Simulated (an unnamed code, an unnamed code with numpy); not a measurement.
# Rb2Te: band edges, effective masses and transport, part 2 of 2

How do electrons and holes move in Rb2Te? Find the band edges, their curvature and the transport coefficients against doping.

unnamed code; DFT LDA, scalar-relativistic, plane waves, PAW.

So far, gap on the ground-state mesh (eV): step 2 (a first look on a coarse mesh) 1.65; step 3 (relaxing the structure) 1.80; step 5 (tighter thresholds) 1.81. The relaxed cell has a = 8.264 Å (conventional setting).

## 6. Bands over the whole zone

A mesh of 10×10×10 points at fixed density shows where the extrema lie and feeds the interpolation.

Input file input.yaml:

```yaml
crystal:
  lattice:
    - [0.0, 4.1321096067, 4.1321096067]
    - [4.1321096067, 0.0, 4.1321096067]
    - [4.1321096067, 4.1321096067, 0.0]
  atoms:
    - { symbol: Rb, position: [0.25, 0.25, 0.25] }
    - { symbol: Rb, position: [0.75, 0.75, 0.75] }
    - { symbol: Te, position: [0.0, 0.0, 0.0] }
kpoints:
  mp_grid: { grid: [6, 6, 6] }
  band_path:
    path:
      - [[0.0, 0.0, 0.0], [0.5, 0.0, 0.5], [0.5, 0.25, 0.75], [0.375, 0.375, 0.75], [0.0, 0.0, 0.0], [0.5, 0.5, 0.5], [0.625, 0.25, 0.625], [0.5, 0.25, 0.75], [0.5, 0.5, 0.5], [0.375, 0.375, 0.75]]
      - [[0.625, 0.25, 0.625], [0.5, 0.0, 0.5]]
    npoints: 8
hamiltonian:
  xc: lda
scf:
  occupations: { method: gaussian, width: 0.01 }
  n_extra_bands: 9
output:
  eigenvalues: true
  boltztrap: { nscf_kmesh: [10, 10, 10] }
checkpoint:
  read: start.run
  write: ck
  compress: false
  write_wavefunctions: false
  write_every: 100000
```

Run with:

```sh
> dft run input.yaml --threads 16 --pin off --max-ram 61440MiB --backend cuda --events-out ev --progress --plain --runs-dir out --max-vram 78GiB
```

Numbers of over 12 decimals in the logs are rounded to 6 here.

Output:

```text
[...]
GPU FFT provider: cuFFT
GPU libraries: cuBLAS 13.8.1, cuFFT 12.4.0, cuSOLVER 12.3.2
[...]
Crystal: 3 atoms, lattice volume = 141.106 Å³
Basis set: ecut = 420 eV, 2733 PW (Γ)
Bands: 26, of which v1, the nominal top of the filled ones, is band 17 counted from 1 (16 counted from 0)
Symmetry: 48 space group operations
[...]
k-points: 16 of 216
[...]
GPU buffer pool allocated for 64000 grid points (all kernels)
[...]
SCF iter   2: F=-13171.767103 eV  HF=-13171.767103 eV  |F-HF|=1.11e-10  |Δ(HF+E_count)|=   3.38e-8  Δρ=2.51e-7  dr2=1.50e-10  ethr=1.00e-12  ⟨swp⟩=7.4  Hψ=2097  notcnv=0
SCF 1 converged in 2 iterations: F = -13171.767103 eV  dr2 = 1.50e-10
[...]
NSCF: frozen V_eff on 82 k-points, pencils in batches of 32, up to order 116
[...]
SCF converged after 2 iterations
Free energy (F): -13171.767103 eV
[...]
Internal energy: -13171.767103 eV  (E = F + TS)
E sigma→0 (E₀):  -13171.767103 eV
Fermi energy:    4.133457 eV
[...]
--- Band table (eV; the first three rows and the last of 16) ---
  k-point 0: bands = [... 13 lower, -5.5185, 2.9114, 2.9114, 2.9114, 5.0369, 7.4449, 7.4449, 9.7225, ... 5 higher]
  k-point 1: bands = [... 13 lower, -5.4253, 2.7334, 2.9565, 2.9565, 5.5937, 7.5073, 7.5073, 9.0397, ... 5 higher]
  k-point 2: bands = [... 13 lower, -5.2661, 2.5643, 3.0493, 3.0493, 6.5316, 7.7040, 7.7040, 8.0566, ... 5 higher]
  k-point 15: bands = [... 13 lower, -5.1408, 2.5101, 2.9744, 3.2227, 6.1509, 7.4431, 8.1975, 8.8244, ... 5 higher]
```

Wall time 1.9 s (1 × NVIDIA GB200 with 16 threads of Arm Neoverse V2, shared host); peak memory 0.98 GiB.

Electronic bands along the path, in eV, zero at the Fermi level of the run; v1 is the highest filled band, c1 the lowest empty one:

```tsv
point	v3	v2	v1	c1	c2	c3	c4
Γ	-1.22	-1.22	-1.22	0.90	3.31	3.31	5.59
halfway	-1.66	-1.06	-1.06	2.24	3.00	3.71	4.17
X	-1.84	-0.90	-0.90	1.90	2.98	4.33	4.97
halfway	-1.72	-1.06	-0.91	1.98	3.17	4.25	4.74
W	-1.40	-1.40	-0.91	2.06	3.66	3.66	4.52
halfway	-1.55	-1.23	-0.92	2.07	3.39	4.01	4.51
K	-1.60	-1.15	-0.94	2.08	3.29	4.38	4.50
halfway	-1.53	-1.13	-1.11	2.31	3.32	3.48	4.62
Γ	-1.22	-1.22	-1.22	0.90	3.31	3.31	5.59
halfway	-1.51	-1.13	-1.13	1.96	3.46	3.46	4.44
L	-1.60	-1.04	-1.04	2.96	3.13	3.73	3.73
halfway	-1.52	-1.18	-1.00	2.52	3.31	3.94	4.04
U	-1.60	-1.15	-0.94	2.08	3.29	4.38	4.50
halfway	-1.55	-1.23	-0.92	2.07	3.39	4.01	4.51
W	-1.40	-1.40	-0.91	2.06	3.66	3.66	4.52
halfway	-1.50	-1.23	-0.98	2.42	3.40	3.96	4.00
L	-1.60	-1.04	-1.04	2.96	3.13	3.73	3.73
halfway	-1.52	-1.18	-1.00	2.52	3.31	3.94	4.04
K	-1.60	-1.15	-0.94	2.08	3.29	4.38	4.50
jump to U	-1.60	-1.15	-0.94	2.08	3.29	4.38	4.50
halfway	-1.78	-0.98	-0.91	1.95	3.08	4.38	4.71
X	-1.84	-0.90	-0.90	1.90	2.98	4.33	4.97
```

On this path the gap is indirect, 1.81 eV, with the valence top at X and the conduction bottom at Γ. The least direct gap is 2.12 eV.

## 7. Curvature at the band edges

Central differences along 13 directions give the curvature at each extremum. Two step lengths are used, which the caption names.

input.yaml, the sections that differ from step 6:

```yaml
kpoints:
  mp_grid: { grid: [6, 6, 6] }
output:
  eigenvalues: true
  eigenstates:
    kpoints:
      - [0.0, 0.0, 0.0]
      - [0.0, 0.005261165, 0.005261165]
      - [0.005261165, 0.0, 0.005261165]
      - [0.005261165, 0.005261165, 0.0]
      - [0.003720206, 0.003720206, 0.007440411]
      - [-0.003720206, 0.003720206, 0.0]
      - [0.003720206, 0.007440411, 0.003720206]
      - [-0.003720206, 0.0, 0.003720206]
      [... 151 more points cut here ...]
# crystal, hamiltonian, scf, checkpoint: as in step 6
```

Output:

```text
[...]
GPU FFT provider: cuFFT
GPU libraries: cuBLAS 13.8.1, cuFFT 12.4.0, cuSOLVER 12.3.2
[...]
Crystal: 3 atoms, lattice volume = 141.106 Å³
Basis set: ecut = 420 eV, 2733 PW (Γ)
Bands: 26, of which v1, the nominal top of the filled ones, is band 17 counted from 1 (16 counted from 0)
Symmetry: 48 space group operations
[...]
k-points: 16 of 216
[...]
GPU buffer pool allocated for 64000 grid points (all kernels)
[...]
SCF iter   2: F=-13171.767103 eV  HF=-13171.767103 eV  |F-HF|=1.11e-10  |Δ(HF+E_count)|=   3.38e-8  Δρ=2.51e-7  dr2=1.50e-10  ethr=1.00e-12  ⟨swp⟩=7.4  Hψ=2097  notcnv=0
SCF 1 converged in 2 iterations: F = -13171.767103 eV  dr2 = 1.50e-10
[...]
SCF converged after 2 iterations
Free energy (F): -13171.767103 eV
[...]
Internal energy: -13171.767103 eV  (E = F + TS)
E sigma→0 (E₀):  -13171.767103 eV
Fermi energy:    4.133457 eV
[...]
--- Band table (eV; the first three rows and the last of 16) ---
  k-point 0: bands = [... 13 lower, -5.5185, 2.9114, 2.9114, 2.9114, 5.0369, 7.4449, 7.4449, 9.7225, ... 5 higher]
  k-point 1: bands = [... 13 lower, -5.4253, 2.7334, 2.9565, 2.9565, 5.5937, 7.5073, 7.5073, 9.0397, ... 5 higher]
  k-point 2: bands = [... 13 lower, -5.2661, 2.5643, 3.0493, 3.0493, 6.5316, 7.7040, 7.7040, 8.0566, ... 5 higher]
  k-point 15: bands = [... 13 lower, -5.1408, 2.5101, 2.9744, 3.2227, 6.1509, 7.4431, 8.1975, 8.8244, ... 5 higher]
```

It took 1.3 s on 1 × NVIDIA GB200 with 16 threads; peak memory 1 GiB; 2.6 s of CPU time.

Numbers from this step:

```yaml
gap: 1.807 eV
least_direct_gap_at_the_extrema: 2.125 eV
```

Principal masses from central differences at 0.008 and 0.03 1/Å; none where several bands meet, where no mass tensor could be fitted or where the gap at the point is too small for a parabola. Band extrema:

```tsv
band	point	k1	k2	k3	valleys in the zone	degeneracy	E - E_VBM (eV)	direct gap there (eV)	m1 (m_e)	m2 (m_e)	m3 (m_e)	DOS mass of one valley (m_e)	conductivity mass (m_e)	non-parabolicity (1/eV)
conduction	(0,0,0)	0	0	0	1	1	1.807	2.125	0.277	0.277	0.277	0.277	0.277	-
conduction	(0,-0.5,-0.5)	0	-0.5	-0.5	3	1	2.805	2.805	0.623	1.57	1.57	1.16	1.04	-
valence	(0,-0.5,-0.5)	0	-0.5	-0.5	3	2	0	2.805	-	-	-	-	-	-
```

Cartesian directions of the cell. Directional masses, by row:

```tsv
band	point	branch from the edge	offset from the edge (eV)	m along 100 (m_e)	m along 010 (m_e)	m along 001 (m_e)	m along 110 (m_e)	m along 101 (m_e)	m along 011 (m_e)	m along 111 (m_e)
conduction	(0,0,0)	1	0	0.277	0.277	0.277	0.277	0.277	0.277	0.277
conduction	(0,-0.5,-0.5)	1	0	0.623	1.58	1.58	0.892	0.892	1.57	1.04
valence	(0,-0.5,-0.5)	1	0	2.95	23	23	5.22	5.22	7.69	5.01
valence	(0,-0.5,-0.5)	2	0	2.95	0.837	0.837	1.31	1.31	0.903	1.18
```

The refined gap is 1.807 eV, within a few meV of the value on the ground-state mesh. Spin–orbit coupling is left out, and with these heavy atoms it can move the edges and change the masses.

## 8. Boltzmann transport at constant relaxation time

The bands are interpolated by star functions and summed on a fine mesh. With rigid bands and one relaxation time τ, the Seebeck coefficient is free of τ and the conductivities scale with it.

This step: DFT LDA, scalar-relativistic, plane waves, PAW (unnamed code with numpy post-processing).

This step gave:

| Item | Value |
| --- | --- |
| hole density-of-states mass at 300 K | 17 m_e, all valleys |
| electron density-of-states mass at 300 K | 0.284 m_e, all valleys; rough where light |
| gap used | 1.807 eV |

Rigid bands, constant relaxation time; rows that the mesh does not resolve are left out; x, y and z agree. Transport, by row, the first 40 of 47 rows:

```tsv
T (K)	doping (cm^-3, + holes)	mu - E_VBM (eV)	S x (uV/K)	sigma/tau x (1/(Ω m s))	kappa_e/tau x (W/(m K s))	S² sigma/tau x (W/(m K² s))	R_H, B along z (cm³/C)	Lorenz number (1e-8 V²/K²)	conductivity mass (m_e)	minority/majority carriers	mean S with tau ~ 1/DOS (uV/K)
300	-1.00e21	2.778	-14.1	5.80e19	4.44e14	1.15e10	-0.00627	2.55	0.486	3.80e-47	38.5
300	-3.00e20	2.315	-20.6	2.29e19	1.66e14	9.66e9	-0.0208	2.42	0.37	7.50e-39	-8.4
300	-1.00e20	2.068	-40	8.75e18	6.22e13	1.40e10	-0.0626	2.37	0.322	3.20e-34	-19.5
300	-3.00e19	1.924	-84.6	2.83e18	1.86e13	2.02e10	-0.208	2.2	0.299	2.80e-31	-57.8
300	-1.00e19	1.855	-149.7	9.66e17	5.84e12	2.16e10	-0.625	2.02	0.292	1.20e-29	-114.9
300	-3.00e18	1.808	-240.7	2.92e17	1.67e12	1.69e10	-2.08	1.9	0.289	2.50e-28	-199.5
300	-1.00e18	1.775	-331.5	9.77e16	5.45e11	1.07e10	-6.25	1.86	0.288	2.70e-27	-287.7
300	-1.00e17	1.713	-528.2	9.78e15	5.40e10	2.73e9	-62.5	1.84	0.288	2.90e-25	-483.1
300	1.00e17	0.2526	1015	5.26e14	2.04e9	5.42e8	85.9	1.29	5.35	2.90e-25	1007
300	1.00e18	0.1931	816.3	5.26e15	2.04e10	3.51e9	8.59	1.29	5.35	2.90e-27	808.6
300	3.00e18	0.1647	721.6	1.58e16	6.11e10	8.22e9	2.86	1.29	5.35	3.30e-28	714
300	1.00e19	0.1335	617.9	5.26e16	2.04e11	2.01e10	0.859	1.29	5.35	2.90e-29	610.2
300	3.00e19	0.105	523.2	1.58e17	6.11e11	4.32e10	0.287	1.29	5.36	3.30e-30	515.6
300	1.00e20	0.0734	419.5	5.25e17	2.04e12	9.24e10	0.0861	1.3	5.37	2.90e-31	411.9
300	3.00e20	0.0438	324.8	1.57e18	6.19e12	1.65e11	0.0289	1.32	5.4	3.00e-32	317.6
300	1.00e21	0.0082	221.2	5.12e18	2.12e13	2.50e11	0.00883	1.38	5.5	2.30e-33	214.8
600	-1.00e21	2.744	-30.7	5.66e19	9.02e14	5.33e10	-0.00641	2.66	0.498	3.50e-23	38.7
600	-3.00e20	2.31	-41.5	2.27e19	3.22e14	3.90e10	-0.0208	2.36	0.373	5.20e-19	-16.5
600	-1.00e20	2.059	-78.2	8.62e18	1.14e14	5.28e10	-0.0626	2.21	0.327	2.00e-16	-43.2
600	-3.00e19	1.905	-147.3	2.76e18	3.31e13	5.98e10	-0.208	2	0.307	1.30e-14	-107.2
600	-1.00e19	1.818	-228.9	9.38e17	1.07e13	4.91e10	-0.626	1.9	0.301	2.10e-13	-185.2
600	-3.00e18	1.745	-327.7	2.83e17	3.14e12	3.04e10	-2.09	1.85	0.298	2.90e-12	-281.9
600	-1.00e18	1.685	-420.9	9.46e16	1.04e12	1.68e10	-6.26	1.83	0.298	2.80e-11	-374.3
600	-1.00e17	1.564	-618.6	9.47e15	1.04e11	3.62e9	-62.6	1.83	0.298	2.90e-9	-571.7
600	1.00e17	0.5468	1070	4.45e14	3.07e9	5.09e8	96.2	1.15	6.33	2.90e-9	1076
600	1.00e18	0.4278	871	4.45e15	3.07e10	3.38e9	9.62	1.15	6.33	2.90e-11	877.2
600	3.00e18	0.371	776.4	1.34e16	9.21e10	8.05e9	3.21	1.15	6.33	3.20e-12	782.6
600	1.00e19	0.3087	672.6	4.45e16	3.07e11	2.01e10	0.962	1.15	6.33	2.90e-13	678.8
600	3.00e19	0.2518	578	1.34e17	9.21e11	4.46e10	0.321	1.15	6.33	3.20e-14	584.2
600	1.00e20	0.1891	474.2	4.44e17	3.07e12	9.99e10	0.0963	1.15	6.34	2.80e-15	480.5
600	3.00e20	0.1311	379.5	1.33e18	9.25e12	1.91e11	0.0322	1.16	6.37	3.10e-16	386.2
600	1.00e21	0.0646	275.7	4.36e18	3.12e13	3.31e11	0.00974	1.19	6.46	2.50e-17	283.6
900	-3.00e20	2.299	-62.2	2.24e19	4.64e14	8.66e10	-0.0209	2.31	0.378	2.70e-12	-25.4
900	-1.00e20	2.042	-111.9	8.42e18	1.59e14	1.05e11	-0.0628	2.1	0.335	2.20e-10	-67.3
900	-3.00e19	1.873	-192.7	2.67e18	4.63e13	9.92e10	-0.209	1.93	0.316	6.60e-9	-144.8
900	-1.00e19	1.763	-279.7	9.06e17	1.52e13	7.09e10	-0.627	1.86	0.311	8.10e-8	-230.1
900	-3.00e18	1.661	-380.6	2.74e17	4.51e12	3.96e10	-2.09	1.83	0.309	1.00e-6	-330.2
900	-1.00e18	1.573	-474.4	9.13e16	1.50e12	2.06e10	-6.27	1.82	0.309	9.40e-6	-423.7
900	-1.00e17	1.393	-672.3	9.15e15	1.52e11	4.13e9	-62.7	1.84	0.308	9.50e-4	-621.6
900	1.00e17	0.854	1042	4.02e14	4.64e10	4.36e8	58.2	12.8	7.02	9.50e-4	-
```

Mean of the diagonal. Seebeck coefficient against p-type doping:

```tsv
p-type doping (cm^-3)	300 K (μV/K)	600 K (μV/K)	900 K (μV/K)
1.0e17	1015	1070	1042
1.0e18	816	871	895
3.0e18	722	776	801
1.0e19	618	673	697
3.0e19	523	578	602
1.0e20	420	474	499
3.0e20	325	380	404
1.0e21	221	276	300
```

The density of states has structure finer than the step of the table below, so its rows give means over 0.1 eV, whole bins alone (the curve runs from -1.5 to 3.3 eV). Peaks (eV: height): -0.66: 12.1, -0.22: 17.6.

The density of states by energy, zero at the valence-band maximum; means over each step:

```tsv
energy (eV)	density of states (states/eV/cell)
-1.1	0
-1.0	0.0072
-0.9	1.06
-0.8	2.63
-0.7	7.20
-0.6	7.03
-0.5	1.99
-0.4	2.72
-0.3	6.11
-0.2	13.7
-0.1	12.3
0.0	5.17
0.1	0
0.2	0
0.3	0
0.4	0
0.5	0
0.6	0
0.7	0
0.8	0
0.9	0
1.0	0
1.1	0
1.2	0
1.3	0
1.4	0
1.5	0
1.6	0
1.7	0
1.8	0.00950
1.9	0.0450
2.0	0.0683
2.1	0.0927
2.2	0.118
2.3	0.137
2.4	0.166
2.5	0.187
2.6	0.215
2.7	0.249
2.8	0.528
2.9	1.64
3.0	2.66
3.1	2.69
3.2	2.88
```

Settings: bands on 10×10×10 points, 333 star functions (5 a point), sums on 70×70×70; no shift of the gap.

The thermal density-of-states mass of electrons, 0.28 mₑ, agrees with 0.28 mₑ from the curvature and the valley count.

## 9. Outcome

| Item | Value |
| --- | --- |
| gap | 1.807 eV, indirect |
| valence-band maximum | k = (0, -0.5, -0.5) |
| conduction-band minimum | k = (0, 0, 0) |
| electron masses (mₑ) | 0.277, 0.277, 0.277 |
| hole valleys | 3 |
| hole masses along [100], from the top branch down (mₑ) | 2.95, 2.95 |
| hole masses along [111], from the top branch down (mₑ) | 5.01, 1.18 |
| Seebeck coefficient at 300 K, n-type 1e19 cm⁻³ (x, y, z) | -150, -150, -150 µV/K |
| Seebeck coefficient at 300 K, p-type 1e19 cm⁻³ (x, y, z) | 618, 618, 618 µV/K |

**Reading.** Rb2Te has an indirect gap of 1.81 eV at this level, from k = (0, -0.5, -0.5) to k = (0, 0, 0), with conductivity masses of 0.28 mₑ (from the curvature) for electrons and 5.3 mₑ (thermal average) for holes. The conduction valley is nearly isotropic. The valence top is 2-fold degenerate, so holes have several branches whose masses depend on direction. At 1e20 cm⁻³ and 300 K the power factor over τ is larger for holes, by a factor of 6.6; equal relaxation times are assumed, which favours heavy bands. Between 1e17 and 1e18 cm⁻³ the Seebeck coefficient of holes falls by 198 µV/K, the (k/e) ln 10 = 198 µV/K a decade of a non-degenerate gas. At 300 K and 1e18 cm⁻³ the holes give a Lorenz number of 1.29e-8 V²/K², against 1.86e-8 for one parabolic band: bands that are flat along one direction or narrow against kT pull it down (1.49e-8 in two dimensions). Holes this heavy tend to trap themselves as small polarons, for which band transport fails. Semilocal functionals usually give gaps that are too small, and light masses that are too light along with them. Spin–orbit coupling is left out, which can shift and split bands of the heavier elements.

[Launcher and loader lines and one remark on files are left out of these logs.]

[Logs are printed without paths, hosts, clocks, repeated set-up lines and the standing remarks that a program may print on its own settings, such as how far it seeks lower states.]

[Hosts, paths, dates, database ids (printed as entryN), source tags and the programs' standing remarks are cut or masked in the printed files.]
